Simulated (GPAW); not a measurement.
# P K-edge XANES of KPF6 (R-3), part 3 of 3

Aim: the near-edge shape at the P K edge of KPF6 (R-3), and what the core hole does to it.

GPAW 26.7.0; X-ray absorption from dipole matrix elements to empty bands, plane-wave PAW LDA.

So far. Step 5 (Spectrum with FCH, P atom 2): The hole costs E(hole) − E(ground) = 2151.12 eV, and the lowest empty level of the hole cell on the spectrum's mesh lies at 3.74 eV, which puts the zero at 2154.86 eV. One term is added: -15.84 eV, since the hole is spin-paired here and a spin-polarised one costs that much less in the free atom (computed apart). The photon energy is then 2139.02 eV.

**8. Spectrum with FCH, P atom 2**

A smaller cell brings the holes closer; here they are 4.7 Å apart.

Changed against the first core-hole run: supercell atoms from 24 to 8; the field's mesh follows (2×2×2 to 3×3×3).

The input, xas.py:

```python
import numpy as np
from ase import Atoms
from ase.parallel import parprint, paropen
from gpaw import GPAW, PW, FermiDirac, Mixer, MixerDif, setup_paths
from gpaw.test import gen
setup_paths.insert(0, '.')
gen('P', name='fch1s', xcname='LDA', corehole=(1, 0, 1), write_xml=True)
from gpaw.mpi import world
world.barrier()

atoms = Atoms('KPF6',
    cell=[[3.55926063, 2.05494008, 2.32759476],
     [-3.55926063, 2.05494008, 2.32759476],
     [0, -4.10988016, 2.32759476]],
    scaled_positions=[[0.5, 0.5, 0.5],
     [0, 0, 0],
     [0.92280948, 0.21812741, 0.26350852],
     [0.73649148, 0.07719052, 0.78187259],
     [0.78187259, 0.73649148, 0.07719052],
     [0.07719052, 0.78187259, 0.73649148],
     [0.21812741, 0.26350852, 0.92280948],
     [0.26350852, 0.92280948, 0.21812741]],
    pbc=True)
atoms.calc = calc = GPAW(legacy_gpaw=True, mode=PW(500), xc='LDA', setups={1: 'fch1s'},
    kpts={'size': (3, 3, 3), 'gamma': True}, occupations=FermiDirac(0.02),
    charge=0, mixer=Mixer(0.1, 5, 50), maxiter=150,
    convergence={'density': 0.0001}, txt='scf.txt')
energy = atoms.get_potential_energy() + calc.get_reference_energy()
ef = calc.get_fermi_level()
out = dict(energy=energy, fermi=ef, forces=atoms.get_forces().tolist())
parprint(f'all-electron energy {energy:.4f} eV, Fermi level {ef:.4f} eV')
ev = np.array([[calc.get_eigenvalues(k, s) for k in range(len(calc.get_ibz_k_points()))] for s in range(calc.get_number_of_spins())])
out['homo'], out['lumo'], out['counts'] = ev[ev < ef].max(), ev[ev > ef].min(), sorted(set((ev < ef).sum((0, 2)).tolist()))
out['filled'] = (ev[:, 0] < ef).sum(1).tolist()

from ase.units import Ha
from gpaw.xas import dipole_matrix_elements
nb = int(calc.get_number_of_electrons() / 2) + 64
top, nb = nb, nb + 8 + nb // 12
nscf = calc.fixed_density(kpts={'size': (4, 4, 4), 'gamma': True}, nbands=nb,
    convergence={'bands': top, 'eigenstates': 1e-5}, maxiter=60, txt='nscf.txt')
cell = atoms.cell.array
ops = [cell.T @ U.T @ np.linalg.inv(cell.T) for U in nscf.wfs.kd.symmetry.op_scc]
filled = [28]  # bands filled in the ground state, by spin
E = np.arange(-6, 34, 0.1)
fwhm = np.interp(E, [4, 25], [0.9, 3.5])
Y, X, zero, highest = 0, 0, 1e9, 1e9
for spin in range(nscf.get_number_of_spins()):
    wfs = nscf.wfs
    A = dipole_matrix_elements(wfs.setups[1])
    eps = np.zeros((wfs.kd.nibzkpts, nb))
    d = np.zeros((3, A.shape[1], wfs.kd.nibzkpts, nb), complex)
    for kpt in wfs.kpt_u:
        if kpt.s == spin and 1 in kpt.P_ani:
            eps[kpt.k] = kpt.eps_n * Ha
            d[:, :, kpt.k] = (kpt.weight * wfs.nspins / 2) ** 0.5 * np.inner(A, kpt.P_ani[1])
    world.sum(eps)
    world.sum(d)
    T = np.einsum('amkn,bmkn->abkn', d, d.conj()).real
    T = sum(np.einsum('ai,ijkn,bj->abkn', R, T, R) for R in ops) / len(ops)
    empty = np.ones_like(eps, bool) & (np.arange(nb) >= filled[spin])
    zero, highest = min(zero, eps[empty].min()), min(highest, eps[:, top - 1].min())
    lines = [(eps, T, empty)] if spin == 0 else lines + [(eps, T, empty)]
for eps, T, empty in lines:
    f = np.einsum('aakn->akn', T).reshape(3, -1)
    x = eps.ravel() - zero
    w = np.interp(x, E, fwhm) / 2.35482
    g = np.exp(-0.5 * ((E[:, None] - x) / w) ** 2) / (w * (2 * np.pi) ** 0.5)
    Y = Y + (f * empty.ravel()) @ g.T
    X = X + (f * ~empty.ravel()) @ g.T
out.update(E=E.round(2).tolist(), xas=Y.tolist(), xes=X.tolist(), zero=zero, valid=highest - zero, nk=len(eps), nb=nb)
for i in range(0, len(E), 10):
    parprint(f'{E[i]:7.2f}', *(f'{v:10.3e}' for v in Y[:, i]))
import json
with paropen('out.json', 'w') as f:
    json.dump(out, f)
```

Started as:

```sh
OMP_NUM_THREADS=1 mpirun -n 4 gpaw python xas.py
```

Numbers of over 12 decimals in the logs are rounded to 6 here.

Log:

```text
Input parameters:
  convergence: {density: 0.0001}
  kpts: {gamma: True,
         size: (3, 3, 3)}
  maxiter: 150
  mixer: {backend: pulay,
          beta: 0.1,
          method: separate,
          nmaxold: 5,
          weight: 50}
  mode: {ecut: 500.0,
         name: pw}
  occupations: {fixmagmom: False,
                name: fermi-dirac,
                width: 0.02}
  setups: {1: fch1s}

Initialize ...

[...]
*p    :     0.374316
*d    :     0.000000
--------------------------------

Diagonalizing with gridspacing h=0.050

state   all-electron     PAW
-------------------------------
3s:      -0.984498    -0.984928
3p:      -0.625684    -0.626173
*d:                   -0.152187
*f:                   -0.017358
-------------------------------
all-electron energy -39699.5870 eV, Fermi level 0.3780 eV
[...]
32.00  2.466e-06  2.466e-06  3.301e-06
  33.00  2.635e-06  2.635e-06  2.909e-06
[key lines of the parts left out:]
Converged after 18 iterations.
Dipole moment: (0.000000, 0.000000, -0.000000) |e|*Ang
Free energy:    -50.119637
Fermi level: 0.37804
```

Run time: 46 s. Hardware: 4 MPI ranks of Arm Neoverse V2, shared host; peak memory 0.28 GiB; 3 min of CPU time.

```csv
E (eV),first run,this run
-2.0,0.00,0.00
-1.0,0.00,0.00
0.0,0.00,0.00
1.0,0.00,0.00
2.0,0.00,0.00
3.0,0.50,0.03
4.0,15.51,5.94
5.0,1.54,9.22
6.0,0.37,0.83
7.0,0.64,0.79
8.0,0.59,0.80
9.0,0.23,0.33
10.0,0.11,0.11
11.0,0.08,0.09
12.0,0.07,0.07
13.0,0.08,0.07
14.0,0.11,0.11
15.0,0.18,0.18
16.0,0.26,0.24
17.0,0.28,0.24
18.0,0.26,0.23
19.0,0.24,0.23
20.0,0.24,0.25
21.0,0.28,0.29
22.0,0.33,0.34
23.0,0.37,0.36
24.0,0.35,0.34
25.0,0.30,0.29
26.0,0.26,0.24
27.0,0.25,0.24
28.0,0.27,0.27
29.0,0.30,0.31
30.0,0.33,0.36
31.0,0.36,0.39
32.0,0.39,0.41
```

The scaled spectrum changes by 74 % r.m.s. A shift of +0.6 eV leaves 18 %. The highest intensity below 16 eV goes from 4.1 eV (15.57) to 4.6 eV (12.87).

The photon energy of the zero moves by -0.03 eV.

**9. What the core hole does**

Both curves are counted from their own zero, so only the shift of weight within the empty states shows.

```csv
E (eV),no hole,FCH
-2.0,0.00,0.00
-1.0,0.00,0.00
0.0,0.00,0.00
1.0,0.01,0.00
2.0,0.02,0.00
3.0,0.23,0.50
4.0,0.91,15.51
5.0,1.04,1.54
6.0,1.79,0.37
7.0,6.94,0.64
8.0,4.46,0.59
9.0,0.91,0.23
10.0,0.43,0.11
11.0,0.24,0.08
12.0,0.23,0.07
13.0,0.33,0.08
14.0,0.43,0.11
15.0,0.41,0.18
16.0,0.35,0.26
17.0,0.31,0.28
18.0,0.30,0.26
19.0,0.36,0.24
20.0,0.43,0.24
21.0,0.46,0.28
22.0,0.43,0.33
23.0,0.37,0.37
24.0,0.31,0.35
25.0,0.29,0.30
26.0,0.30,0.26
27.0,0.33,0.25
28.0,0.37,0.27
29.0,0.41,0.30
30.0,0.44,0.33
31.0,0.45,0.36
32.0,0.45,0.39
```

With each curve scaled to its own mean, the area from −2 to 6 eV with the hole is 16.5 against 2.8, and the centre of weight from −1 to 20 eV moves by -2.9 eV: the hole pulls the absorber's empty states down.

**10. Runs not followed above**

These runs aren't followed: redraws of a spectrum that repeat one shown, runs with a planted fault or a state judged unsound, or a program's part that gave no sound spectrum.

| program | step | status | elapsed |
| --- | --- | --- | --- |
| GPAW | spectrum with FCH | converged | 6.5 min |

**11. Outcome**

```json
{
  "absorber and edge": "P K, atom 2 of the ground-state input (counted from 1)",
  "surroundings": "6 F at 1.62 Å (octahedral, site symmetry -3)",
  "highest intensity below 16 eV": "4.1 eV above the zero, height 15.57",
  "photon energy of the zero, with the added terms": "2139.0 eV (raw 2154.9 eV; LDA puts this hole about 8 eV below PBE, itself good to a few eV)"
}
```

In words: The P K edge of atom 2, with 6 F at 1.62 Å (octahedral, site symmetry -3), has its highest intensity of the first 16 eV at 4.1 eV above the zero, near 2143 eV in photon energy (LDA puts this hole about 8 eV below PBE, itself good to a few eV), 15.6 times the mean level of the first 20 eV (Gaussian full width 0.9 eV up to 4 eV, rising linearly to 3.5 eV at 25 eV). With each curve scaled to its own mean, the area from −2 to 6 eV with the hole is 16.5 against 2.8, and the centre of weight from −1 to 20 eV moves by -2.9 eV: the hole pulls the absorber's empty states down. The neutral-cell energy with a spin-polarised hole lies +0.8 eV from the charged-cell zero, a gap made of the charged-cell error and of where the added electron settles. Changing the supercell atoms from 24 to 8 alters the shape by 74 % r.m.s., so the choice matters here. At the P K edge of atom 2 polarisation matters most near 3.7 eV, where the curves differ by 1.4 on this scale. 1 further run of this session is left out of this account as redundant. The mesh is coarse (0.34 Å⁻¹ between points), so small maxima may be mesh ripples. The structure is a computed Materials Project entry and may be a hypothetical form.

[Banner, clock and machine lines of the logs are left out without a mark of their own.]

[Logs are printed without paths, hosts, clocks, repeated set-up lines and the standing remarks that a program may print on its own settings, such as how far it seeks lower states.]

[Hosts, paths, dates, database ids (printed as entryN), source tags and the programs' standing remarks are cut or masked in the printed files.]

[Lists of maxima count a maximum above −3 eV only where it reaches 4 % of the highest in the window and stands out from its surroundings by 2 % of it (1.5 % where it reaches 55 %); shoulders and weaker maxima are passed over, and of the rest the first, up to two pre-edge ones and the few strongest are named.]
